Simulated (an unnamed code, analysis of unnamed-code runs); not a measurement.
# MgS2O7 (P-1), nudged elastic band: V_O hop (2.4 Å) (q = 0)

Wanted: path and barrier of a jump of O in MgS2O7 (P-1) at charge 0. The case: V_O hop (2.4 Å), in a cell of 40 host atoms with 1 O taken out.

Method: plane-wave PAW DFT, r2SCAN; nudged elastic band between two relaxed defect structures, in the unnamed code.

## (1) The starting structure

The cell holds 39 atoms: 4 Mg, 8 S and 27 O. Cell: a = 7.348 Å, b = 9.577 Å, c = 8.238 Å, α = 89.4°, β = 95.5°, γ = 69.5°. It derives from MgS2O7 (space group P-1). Nearest the centre at fractional (0.298, 0.495, 0.234): S11 at 0.80 Å, O38 at 1.20 Å, O31 at 2.11 Å, O27 at 2.15 Å, S8 at 3.01 Å, O16 at 3.05 Å, Mg1 at 3.15 Å, Mg3 at 3.25 Å.

The cell's shortest repeat is 7.3 Å.

## (2) Relaxation of the start point, charge 0

The ends come first: from an unrelaxed start the top is counted from too high an energy, and the barrier comes out too low. Small random displacements break the symmetry of the ideal sites, so that the defect can distort if it gains by it.

q0.start/input.yaml reads:

```yaml
crystal:
  lattice:
    - [2.98231534, 6.71506141, 0.00484048]
    - [-6.84051911, 6.70243075, -0.00247498]
    - [-0.68096731, -0.56105045, 8.19086911]
  atoms:
    - { symbol: Mg, position: [0.25, 0.25, 0.0] }
    - { symbol: Mg, position: [0.75, 0.75, 0.0] }
    - { symbol: Mg, position: [0.25, 0.75, 0.5] }
    - { symbol: Mg, position: [0.75, 0.25, 0.5] }
    - { symbol: S, position: [0.0734869, 0.56951709, 0.76626365] }
    - { symbol: S, position: [0.5734869, 0.06951709, 0.76626365] }
    - { symbol: S, position: [0.4265131, 0.93048291, 0.23373635] }
    - { symbol: S, position: [0.9265131, 0.43048291, 0.23373635] }
    - { symbol: S, position: [0.19047716, 0.05909694, 0.68894083] }
    - { symbol: S, position: [0.69047716, 0.55909694, 0.68894083] }
    - { symbol: S, position: [0.30952284, 0.44090306, 0.31105917] }
    - { symbol: S, position: [0.80952284, 0.94090306, 0.31105917] }
    - { symbol: O, position: [0.14487092, 0.41279251, 0.8150047] }
    - { symbol: O, position: [0.64487092, 0.91279251, 0.8150047] }
    - { symbol: O, position: [0.35512908, 0.08720749, 0.1849953] }
    - { symbol: O, position: [0.85512908, 0.58720749, 0.1849953] }
    - { symbol: O, position: [0.01027664, 0.66871573, 0.89727027] }
    - { symbol: O, position: [0.51027664, 0.16871573, 0.89727027] }
    - { symbol: O, position: [0.48972336, 0.83128427, 0.10272973] }
    - { symbol: O, position: [0.98972336, 0.33128427, 0.10272973] }
    - { symbol: O, position: [0.19816829, 0.609553, 0.66475229] }
    - { symbol: O, position: [0.69816829, 0.109553, 0.66475229] }
    - { symbol: O, position: [0.30183171, 0.890447, 0.33524771] }
    - { symbol: O, position: [0.80183171, 0.390447, 0.33524771] }
    - { symbol: O, position: [0.37931303, 0.09644891, 0.63776158] }
    - { symbol: O, position: [0.87931303, 0.59644891, 0.63776158] }
    - { symbol: O, position: [0.12068697, 0.40355109, 0.36223842] }
    - { symbol: O, position: [0.62068697, 0.90355109, 0.36223842] }
    - { symbol: O, position: [0.04334923, 0.14608129, 0.56304172] }
    - { symbol: O, position: [0.54334923, 0.64608129, 0.56304172] }
    - { symbol: O, position: [0.45665077, 0.35391871, 0.43695828] }
    - { symbol: O, position: [0.95665077, 0.85391871, 0.43695828] }
    - { symbol: O, position: [0.24115534, 0.8997168, 0.68004981] }
    - { symbol: O, position: [0.74115534, 0.3997168, 0.68004981] }
    - { symbol: O, position: [0.75884466, 0.1002832, 0.31995019] }
    - { symbol: O, position: [0.16211539, 0.10858857, 0.85301862] }
    - { symbol: O, position: [0.66211539, 0.60858857, 0.85301862] }
    - { symbol: O, position: [0.33788461, 0.39141143, 0.14698138] }
    - { symbol: O, position: [0.83788461, 0.89141143, 0.14698138] }
basis:
  ecutwfc: 500
  xc_grid: 2
hamiltonian:
  xc: r2scan
kpoints:
  mp_grid: { grid: [1, 1, 1] }
scf:
  occupations: { method: fixed }
  max_iter: 80
output:
  forces: true
relax:
  f_tol: 0.02
  max_steps: 70
  random_displacement: { amplitude: 0.03, seed: 5808 }
```

Command:

```sh
dft run input.yaml --threads 4 --pin off --max-ram 7536MiB --backend cpu --events-out ev --progress --plain --runs-dir out
```

Numbers of over 12 decimals in the logs are rounded to 6 here.

What it wrote:

```text
[... repeated set-up lines and file paths are left out, and long positions are rounded to six places ...]
The last accepted step is kept in <dir> (removed where the run ends without a failure and the disk answers)
Engine: dft, aarch64-unknown-linux-gnu
Pseudopotentials: kind: paw
Pseudopotential: Mg, paw, valence charge 10, recommended cutoff 500 eV (meta_gga), Mg.paw
Pseudopotential: S, paw, valence charge 6, recommended cutoff 500 eV (meta_gga), S.paw
Pseudopotential: O, paw, valence charge 6, recommended cutoff 500 eV (meta_gga), O.paw
Functional definition: r2SCAN
  parameter k0 = 0.174
  parameter k1 = 0.065
  parameter a1 = 4.9479
  exchange = r2scan_x(k0 = k0, k1 = k1, a1 = a1)
  correlation = r2scan_c
Crystal: 39 atoms, lattice volume = 540.017 Å³
Basis set: ecut = 500 eV, 13683 PW (Γ), exchange–correlation on 108×144×128 points (8 copies of the dense FFT grid, shifted against one another)
Bands: 164, of which v1, the nominal top of the filled ones, is band 125 counted from 1 (124 counted from 0)
Symmetry: 1 space group operations
k-points: 1
Non-local potential: Mg, projectors of the file, l = 0: 3, l = 1: 2, l = 2: 1
Non-local potential: S, projectors of the file, l = 0: 2, l = 1: 2, l = 2: 2
Non-local potential: O, projectors of the file, l = 0: 2, l = 1: 2, l = 2: 1
PAW form: soft (Blöchl's): semilocal exchange-correlation on the pseudo side does not see the compensation charge
PAW frozen core: Mg, regenerated for the run's functional (the file was generated under x = pbe(κ = 0.804, μ = 0.219515), c = pbe(β = 0.066725))
PAW frozen core: S, regenerated for the run's functional (the file was generated under x = pbe(κ = 0.804, μ = 0.219515), c = pbe(β = 0.066725))
PAW frozen core: O, regenerated for the run's functional (the file was generated under x = pbe(κ = 0.804, μ = 0.219515), c = pbe(β = 0.066725))
PAW one-centre angular grid: Mg, 302 points (default); XC on 224 Gauss nodes
PAW one-centre angular grid: S, 302 points (default); XC on 160 Gauss nodes
PAW one-centre angular grid: O, 302 points (default); XC on 160 Gauss nodes
Initial density: superposition of atomic densities (neutral atoms: chi_scale 0, normalization atom), corrected by the library's trained network
Initial wavefunctions: pseudopotential atomic-orbital guess
Functional: x = r2scan, c = r2scan; τ floored in thin density (d = 2e-4 eV/Å³)
SCF iter   1: F=—  HF=-30300.792554 eV  |F-HF|=—  |Δ(HF+E_count)|=         —  Δρ=9.67e-3  dr2=5.70e-1  dr2_τ=4.24e0  ethr=1.77e-3  ⟨swp⟩=5.0  Hψ=583  notcnv=0  defer=36
preconditioner: auto → Resta (q_TF=auto, 2.400 Å⁻¹)  ε∞=2.7  [insulator: Δε(μ)=5.517 eV  Ē_g=18.113 eV  n_scr=124 (ndim 8)  ℏωp=23.6 eV  f_vac=0.227  ε∞_Penn≈2.7]
SCF iter   2: F=—  HF=-30301.386404 eV  |F-HF|=—  |Δ(HF+E_count)|=   5.94e-1  Δρ=4.92e-3  dr2=6.81e-2  dr2_τ=1.51e-2  ethr=2.28e-4  ⟨swp⟩=3.0  Hψ=283  notcnv=0  defer=37
SCF iter   3: F=—  HF=-30301.374124 eV  |F-HF|=—  |Δ(HF+E_count)|=   1.23e-2  Δρ=1.57e-3  dr2=1.09e-2  dr2_τ=1.07e-3  ethr=2.72e-5  ⟨swp⟩=3.0  Hψ=242  notcnv=0  defer=32
automatic band count: iteration 3 solves 159 bands in place of 164: the levels show a gap, and the empty bands left out lie too high to hold charge; the band table lists the bands solved (type scf.n_extra_bands for more)
SCF iter   4: F=—  HF=-30301.372330 eV  |F-HF|=—  |Δ(HF+E_count)|=   1.79e-3  Δρ=4.57e-4  dr2=1.31e-3  dr2_τ=1.08e-4  ethr=4.38e-6  ⟨swp⟩=3.0  Hψ=234  notcnv=0  defer=32
SCF iter   5: F=—  HF=-30301.372251 eV  |F-HF|=—  |Δ(HF+E_count)|=   7.89e-5  Δρ=2.18e-4  dr2=2.50e-4  dr2_τ=3.12e-5  ethr=5.22e-7  ⟨swp⟩=2.0  Hψ=270  notcnv=0  defer=32
SCF iter   6: F=—  HF=-30301.372237 eV  |F-HF|=—  |Δ(HF+E_count)|=   1.42e-5  Δρ=8.44e-5  dr2=3.99e-5  dr2_τ=4.49e-6  ethr=1.00e-7  ⟨swp⟩=2.0  Hψ=237  notcnv=0  defer=32
SCF iter   7: F=-30301.372247 eV  HF=-30301.372245 eV  |F-HF|=1.35e-6  |Δ(HF+E_count)|=   8.72e-6  Δρ=2.37e-5  dr2=3.26e-6  dr2_τ=2.87e-7  ethr=4.00e-9  ⟨swp⟩=5.0  Hψ=534  notcnv=0
SCF 1 converged in 7 iterations: F = -30301.372247 eV  dr2 = 3.26e-6
  greatest PAW one-centre occupation: 1.000 electrons in one spin orbital (limit 2), on the Mg atom at site 3 (counted from 0), in its partial waves of l = 0
relax step   1: F+E_penalty+E_count = -30301.37224679 eV  Δ(F+E_penalty+E_count) = +0.000e0 eV  max|allowed force component| = 3.860e0 eV/Å  Δτ_max = 0.0000 Å  (7 SCF iters, dr2 threshold 1.00e-5 eV, accepted)
[... the SCF cycles and remarks between the steps are left out from here to the last step ...]
relax step   2: F+E_penalty+E_count = -30301.87209203 eV  Δ(F+E_penalty+E_count) = -4.998e-1 eV  max|allowed force component| = 2.587e0 eV/Å  Δτ_max = 0.0686 Å  (6 SCF iters, dr2 threshold 1.00e-4 eV, accepted)
relax step   3: F+E_penalty+E_count = -30302.17117281 eV  Δ(F+E_penalty+E_count) = -2.991e-1 eV  max|allowed force component| = 8.916e-1 eV/Å  Δτ_max = 0.2000 Å  (7 SCF iters, dr2 threshold 1.00e-4 eV, accepted)
relax step   4: F+E_penalty+E_count = -30302.31049795 eV  Δ(F+E_penalty+E_count) = -1.393e-1 eV  max|allowed force component| = 6.141e-1 eV/Å  Δτ_max = 0.1139 Å  (6 SCF iters, dr2 threshold 9.45e-5 eV, accepted)
relax step   5: F+E_penalty+E_count = -30302.33689794 eV  Δ(F+E_penalty+E_count) = -2.640e-2 eV  max|allowed force component| = 3.677e-1 eV/Å  Δτ_max = 0.0271 Å  (5 SCF iters, dr2 threshold 4.48e-5 eV, accepted)
relax step   6: F+E_penalty+E_count = -30302.35688995 eV  Δ(F+E_penalty+E_count) = -1.999e-2 eV  max|allowed force component| = 1.169e-1 eV/Å  Δτ_max = 0.0438 Å  (5 SCF iters, dr2 threshold 4.85e-5 eV, accepted)
relax step   7: F+E_penalty+E_count = -30302.35092901 eV  Δ(F+E_penalty+E_count) = +5.961e-3 eV  max|allowed force component| = 1.449e-1 eV/Å  Δτ_max = 0.0392 Å  (7 SCF iters, dr2 threshold 1.38e-6 eV, rejected (line search))
relax step   8: F+E_penalty+E_count = -30302.36045794 eV  Δ(F+E_penalty+E_count) = -3.568e-3 eV  max|allowed force component| = 1.077e-1 eV/Å  Δτ_max = 0.0196 Å  (8 SCF iters, accepted)
relax step   9: F+E_penalty+E_count = -30302.35961273 eV  Δ(F+E_penalty+E_count) = +8.452e-4 eV  max|allowed force component| = 1.919e-1 eV/Å  Δτ_max = 0.0219 Å  (7 SCF iters, dr2 threshold 1.17e-6 eV, rejected (line search))
relax step  10: F+E_penalty+E_count = -30302.36155248 eV  Δ(F+E_penalty+E_count) = -1.095e-3 eV  max|allowed force component| = 8.806e-2 eV/Å  Δτ_max = 0.0098 Å  (7 SCF iters, accepted)
relax step  11: F+E_penalty+E_count = -30302.36138018 eV  Δ(F+E_penalty+E_count) = +1.723e-4 eV  max|allowed force component| = 4.969e-2 eV/Å  Δτ_max = 0.0157 Å  (5 SCF iters, dr2 threshold 5.18e-6 eV, rejected (line search))
relax step  12: F+E_penalty+E_count = -30302.36183438 eV  Δ(F+E_penalty+E_count) = -2.819e-4 eV  max|allowed force component| = 5.778e-2 eV/Å  Δτ_max = 0.0044 Å  (7 SCF iters, accepted)
relax step  13: F+E_penalty+E_count = -30302.36101592 eV  Δ(F+E_penalty+E_count) = +8.185e-4 eV  max|allowed force component| = 3.122e-2 eV/Å  Δτ_max = 0.0250 Å  (7 SCF iters, dr2 threshold 1.44e-6 eV, rejected (line search))
SCF iter   1: F=—  HF=-30302.356367 eV  |F-HF|=—  |Δ(HF+E_count)|=         —  Δρ=1.63e-3  dr2=4.51e-3  dr2_τ=5.68e-2  ethr=1.86e-5  ⟨swp⟩=4.0  Hψ=340  notcnv=0  defer=32
automatic band count: iteration 1 solves 159 bands in place of 164: the levels show a gap, and the empty bands left out lie too high to hold charge; the band table lists the bands solved (type scf.n_extra_bands for more)
SCF iter   2: F=—  HF=-30302.361859 eV  |F-HF|=—  |Δ(HF+E_count)|=   5.49e-3  Δρ=8.98e-4  dr2=1.47e-3  dr2_τ=1.36e-4  ethr=1.80e-6  ⟨swp⟩=2.0  Hψ=272  notcnv=0  defer=32
SCF iter   3: F=—  HF=-30302.362086 eV  |F-HF|=—  |Δ(HF+E_count)|=   2.27e-4  Δρ=2.70e-4  dr2=2.75e-4  dr2_τ=5.57e-5  ethr=5.87e-7  ⟨swp⟩=2.0  Hψ=255  notcnv=0  defer=32
SCF iter   4: F=—  HF=-30302.362063 eV  |F-HF|=—  |Δ(HF+E_count)|=   2.31e-5  Δρ=6.92e-5  dr2=1.20e-5  dr2_τ=1.90e-6  ethr=1.10e-7  ⟨swp⟩=2.0  Hψ=231  notcnv=0  defer=30
SCF iter   5: F=—  HF=-30302.362008 eV  |F-HF|=—  |Δ(HF+E_count)|=   5.47e-5  Δρ=2.17e-5  dr2=1.78e-6  dr2_τ=2.00e-7  ethr=4.82e-9  ⟨swp⟩=2.0  Hψ=232  notcnv=0  defer=30
SCF iter   6: F=—  HF=-30302.362009 eV  |F-HF|=—  |Δ(HF+E_count)|=   1.30e-6  Δρ=1.26e-5  dr2=7.29e-7  dr2_τ=9.07e-8  ethr=7.11e-10  ⟨swp⟩=2.0  Hψ=238  notcnv=0  defer=30
SCF iter   7: F=-30302.362009 eV  HF=-30302.362009 eV  |F-HF|=1.50e-8  |Δ(HF+E_count)|=   5.79e-8  Δρ=3.20e-6  dr2=5.62e-8  dr2_τ=4.12e-9  ethr=4.00e-11  ⟨swp⟩=4.0  Hψ=630  notcnv=0
SCF 14 converged in 7 iterations: F = -30302.362009 eV  dr2 = 5.62e-8
relax step  14: F+E_penalty+E_count = -30302.36200943 eV  Δ(F+E_penalty+E_count) = -1.751e-4 eV  max|allowed force component| = 6.170e-3 eV/Å  Δτ_max = 0.0043 Å  (7 SCF iters, accepted)
SCF converged after 7 iterations
the last check of whether an eigenvalue changes by more than its tolerance under the output density was not made (final_scf_spared)
Free energy (F): -30302.362009 eV
Harris-Foulkes:  -30302.362009 eV  (|F-HF|=1.50e-8)
Internal energy: -30302.362009 eV  (E = F + TS)
E sigma→0 (E₀):  -30302.362009 eV
Fermi energy:    1.786155 eV
--- Per-component energies (eV) ---
  E_band       = -3017.933492
  E_kinetic    = 6048.206589
  E_local      = -24412.057124  (includes V_loc(G=0)·N_el)
  E_nonlocal   = 1875.164755
  E_hartree    = 9132.506306
  E_xc         = -2828.771434
  E_vxc        = -3800.011675  (∫ρ·V_xc dr)
  E_paw        = -10401.601658  (= ΣΔE_a)
  E_vpaw       = -1241.495989  (= ΣTr[D̂ρ^β])
  E_aug_tail   = 0.027956  (compensation charges beyond the density's cutoff)
  E_vtau       = 247.216975  (kinetic-family band-sum trace: ∫τ·v_τ [+ j·A + Jᵃ·Aᵃ] dr)
  E_ewald      = -9713.992028
  E_core_change = -1.845371  (= ΣΔE_core)
  E_smearing   = -0.000000  (= −TS)
  E_closure    = 0.000000  (closes the sum)
  Σ components = -30302.362009   (vs F -30302.362009, Δ=0.00e0)
--- Forces (eV/Å), atoms counted from 1 ---
  atom   1  Mg    -0.00081328    -0.00004553     0.00110517
  atom   2  Mg     0.00228145     0.00040528    -0.00054116
  atom   3  Mg    -0.00296941     0.00062318    -0.00079181
  atom   4  Mg    -0.00034518     0.00032992    -0.00065438
  atom   5  S      0.00216847     0.00040567    -0.00401691
  atom   6  S     -0.00284985     0.00007506    -0.00306350
  atom   7  S      0.00038432     0.00069478    -0.00466696
  atom   8  S     -0.00609473     0.00448170    -0.00403792
  atom   9  S     -0.00108062     0.00039180     0.00010540
  atom  10  S     -0.00124890    -0.00003717    -0.00050079
  atom  11  S     -0.00216604     0.00205910     0.00384143
  atom  12  S      0.00159149     0.00085303    -0.00106052
  atom  13  O     -0.00059270     0.00048127     0.00187838
  atom  14  O      0.00217174    -0.00072110    -0.00027405
  atom  15  O      0.00212183    -0.00043428     0.00216753
  atom  16  O      0.00018803    -0.00187790    -0.00001116
  atom  17  O     -0.00092535    -0.00105630     0.00153681
  atom  18  O      0.00113621     0.00136176    -0.00039986
  atom  19  O     -0.00201288     0.00030723     0.00279622
  atom  20  O      0.00069845     0.00021587    -0.00054274
  atom  21  O      0.00005556    -0.00190573     0.00144821
  atom  22  O     -0.00075566    -0.00064883     0.00124448
  atom  23  O      0.00083012    -0.00000524     0.00241920
  atom  24  O      0.00125839    -0.00262547     0.00228722
  atom  25  O      0.00033284     0.00247596     0.00017135
  atom  26  O     -0.00030807     0.00068254    -0.00019644
  atom  27  O      0.00339383    -0.00003350     0.00176809
  atom  28  O     -0.00011414    -0.00083665     0.00135597
  atom  29  O      0.00115105    -0.00172369    -0.00084024
  atom  30  O      0.00135680    -0.00063256    -0.00073609
  atom  31  O      0.00086353     0.00046608     0.00217154
  atom  32  O      0.00001196    -0.00062444    -0.00011591
  atom  33  O      0.00250977    -0.00118496     0.00010974
  atom  34  O     -0.00100285     0.00024598     0.00099421
  atom  35  O      0.00077412    -0.00061688     0.00016768
  atom  36  O     -0.00016838     0.00009261     0.00027666
  atom  37  O      0.00067260     0.00062824    -0.00065835
  atom  38  O      0.00066206    -0.00108496    -0.00488288
  atom  39  O     -0.00023333    -0.00055980     0.00218177
  max |Σ_I F_I| component: 2.93e-3 eV/Å
--- Relaxed structure (14 steps of the walk, 10 accepted, 0 SCFs on fresh bases) ---
  F+E_penalty+E_count = -30302.36200943 eV   max|allowed force component| = 6.170e-3 eV/Å
  atoms:
    - { symbol: Mg, position: [0.249695, 0.253565, 0.006868] }
    - { symbol: Mg, position: [0.750624, 0.745257, -0.002030] }
    - { symbol: Mg, position: [0.251497, 0.761522, 0.516624] }
    - { symbol: Mg, position: [0.750877, 0.249101, 0.496236] }
    - { symbol: S, position: [0.071096, 0.571134, 0.761716] }
    - { symbol: S, position: [0.575157, 0.071638, 0.771898] }
    - { symbol: S, position: [0.429947, 0.923471, 0.231880] }
    - { symbol: S, position: [0.928208, 0.430543, 0.237736] }
    - { symbol: S, position: [0.190662, 0.067911, 0.690143] }
    - { symbol: S, position: [0.689770, 0.558767, 0.682340] }
    - { symbol: S, position: [0.321269, 0.446507, 0.316428] }
    - { symbol: S, position: [0.814789, 0.930511, 0.310610] }
    - { symbol: O, position: [0.143113, 0.415780, 0.814041] }
    - { symbol: O, position: [0.641606, 0.914724, 0.818419] }
    - { symbol: O, position: [0.357410, 0.080693, 0.187776] }
    - { symbol: O, position: [0.855986, 0.586917, 0.181252] }
    - { symbol: O, position: [0.006731, 0.673795, 0.889468] }
    - { symbol: O, position: [0.510092, 0.170519, 0.902607] }
    - { symbol: O, position: [0.490941, 0.826806, 0.098803] }
    - { symbol: O, position: [0.993935, 0.330337, 0.106409] }
    - { symbol: O, position: [0.196925, 0.610070, 0.659856] }
    - { symbol: O, position: [0.702914, 0.110402, 0.673302] }
    - { symbol: O, position: [0.306511, 0.878445, 0.331008] }
    - { symbol: O, position: [0.787591, 0.393743, 0.325701] }
    - { symbol: O, position: [0.380841, 0.100825, 0.640767] }
    - { symbol: O, position: [0.877530, 0.596717, 0.632391] }
    - { symbol: O, position: [0.105581, 0.407873, 0.368325] }
    - { symbol: O, position: [0.625313, 0.894219, 0.360673] }
    - { symbol: O, position: [0.046780, 0.150623, 0.559910] }
    - { symbol: O, position: [0.542014, 0.644133, 0.554155] }
    - { symbol: O, position: [0.457577, 0.339857, 0.440107] }
    - { symbol: O, position: [0.964816, 0.835170, 0.430981] }
    - { symbol: O, position: [0.240571, 0.907464, 0.686143] }
    - { symbol: O, position: [0.741788, 0.399549, 0.675087] }
    - { symbol: O, position: [0.769775, 0.087983, 0.328804] }
    - { symbol: O, position: [0.157738, 0.119041, 0.852660] }
    - { symbol: O, position: [0.657416, 0.610703, 0.844943] }
    - { symbol: O, position: [0.340273, 0.393390, 0.149809] }
    - { symbol: O, position: [0.838292, 0.888385, 0.143805] }
```

The job ended after 43 s (4 threads of Arm Neoverse V2, shared host; peak memory 0.76 GiB).

Step by step:

| step | energy less that of the first step (eV) | largest force component (eV/Å) |
| --- | --- | --- |
| 1 | 0.0000 | 3.8600 |
| 2 | -0.4998 | 2.5866 |
| 3 | -0.7989 | 0.8916 |
| 4 | -0.9383 | 0.6141 |
| 5 | -0.9647 | 0.3677 |
| 6 | -0.9846 | 0.1169 |
| 7 | -0.9787 | 0.1449 |
| 8 | -0.9882 | 0.1077 |
| 9 | -0.9874 | 0.1919 |
| 10 | -0.9893 | 0.0881 |
| 11 | -0.9891 | 0.0497 |
| 12 | -0.9896 | 0.0578 |
| 13 | -0.9888 | 0.0312 |
| 14 | -0.9898 | 0.0062 |

Relaxation steps 7, 9, 11, 13 were tried and not accepted.

The atoms that moved most (Å, from the sites as typed, ahead of the random displacement, the mean shift of all atoms taken out):

| atom | dx | dy | dz | length |
| --- | --- | --- | --- | --- |
| Mg3 | -0.091 | 0.078 | 0.137 | 0.182 |
| O32 | 0.151 | -0.068 | -0.048 | 0.173 |
| O31 | 0.091 | -0.090 | 0.026 | 0.131 |
| O35 | 0.105 | -0.014 | 0.073 | 0.129 |
| O27 | -0.084 | -0.076 | 0.050 | 0.124 |
| S11 | -0.013 | 0.113 | 0.045 | 0.122 |
| O24 | -0.064 | -0.068 | -0.078 | 0.122 |
| O23 | 0.093 | -0.047 | -0.034 | 0.110 |

The relaxed structure:

```xyz
39
Lattice="2.9823 6.7151 0.0048 -6.8405 6.7024 -0.0025 -0.6810 -0.5611 8.1909" Properties=species:S:1:pos:R:3 pbc="T T T"
Mg   -0.9945    3.3724    0.0568
Mg   -2.8580   10.0367   -0.0148
Mg   -4.8110    6.5030    4.2309
Mg    0.1975    6.4334    4.0676
S    -4.2135    3.8780    6.2380
S     0.6996    3.9093    6.3251
S    -5.1927    8.9465    1.8991
S    -0.3388    8.9853    1.9507
S    -0.3659    1.3483    5.6536
S    -2.2298    7.9941    5.5909
S    -2.3117    4.9725    2.5923
S    -4.1467   11.5338    2.5458
O    -2.9717    3.2910    6.6674
O    -4.9010    9.9801    6.7044
O     0.3861    2.8355    1.5396
O    -1.5854    9.5801    1.4873
O    -5.1947    4.0622    7.2839
O    -0.2598    4.0618    7.3952
O    -4.2589    8.7829    0.8096
O     0.6321    8.8287    0.8756
O    -4.0352    5.0411    5.4042
O     0.8826    5.0823    5.5181
O    -5.3203    7.7602    2.7105
O    -0.5664    7.7450    2.6706
O     0.0097    2.8736    5.2500
O    -1.8954    9.5373    5.1826
O    -2.7260    3.2361    3.0164
O    -4.4977    9.9901    2.9550
O    -1.2721    1.0095    4.5860
O    -3.1671    7.6460    4.5400
O    -1.2599    5.1036    3.6062
O    -3.1291   11.8347    3.5327
O    -5.9573    7.3127    5.6190
O    -0.9806    7.2803    5.5321
O     1.4700    5.5743    2.6967
O    -0.9245    1.3787    6.9845
O    -2.7923    8.0337    6.9225
O    -1.7782    4.8376    1.2277
O    -3.6749   11.5028    1.1797
```

Neighbours of O38 at the end:

| atom | distance (Å) |
| --- | --- |
| S11 | 1.471 |
| Mg1 | 2.033 |
| O31 | 2.449 |
| O27 | 2.581 |
| O20 | 2.806 |
| O15 | 2.965 |
| O13 | 2.967 |
| O18 | 2.996 |

Numbers from this step:

```yaml
free_energy: -30302.3620 eV
largest_move_from_the_ideal_geometry_of_this_structure_a_common_shift_of_the_far_atoms_taken_out: 0.1978 Å
```

The relaxation gained 0.990 eV and ended with a largest force component of 0.0061 eV/Å.

(Part 1 of 4 ends here.)

[Logs are printed without paths, hosts, clocks, repeated set-up lines and the standing remarks that a program may print on its own settings, such as how far it seeks lower states.]

[Hosts, paths, dates, database ids (printed as entryN), source tags and the programs' standing remarks are cut or masked in the printed files.]
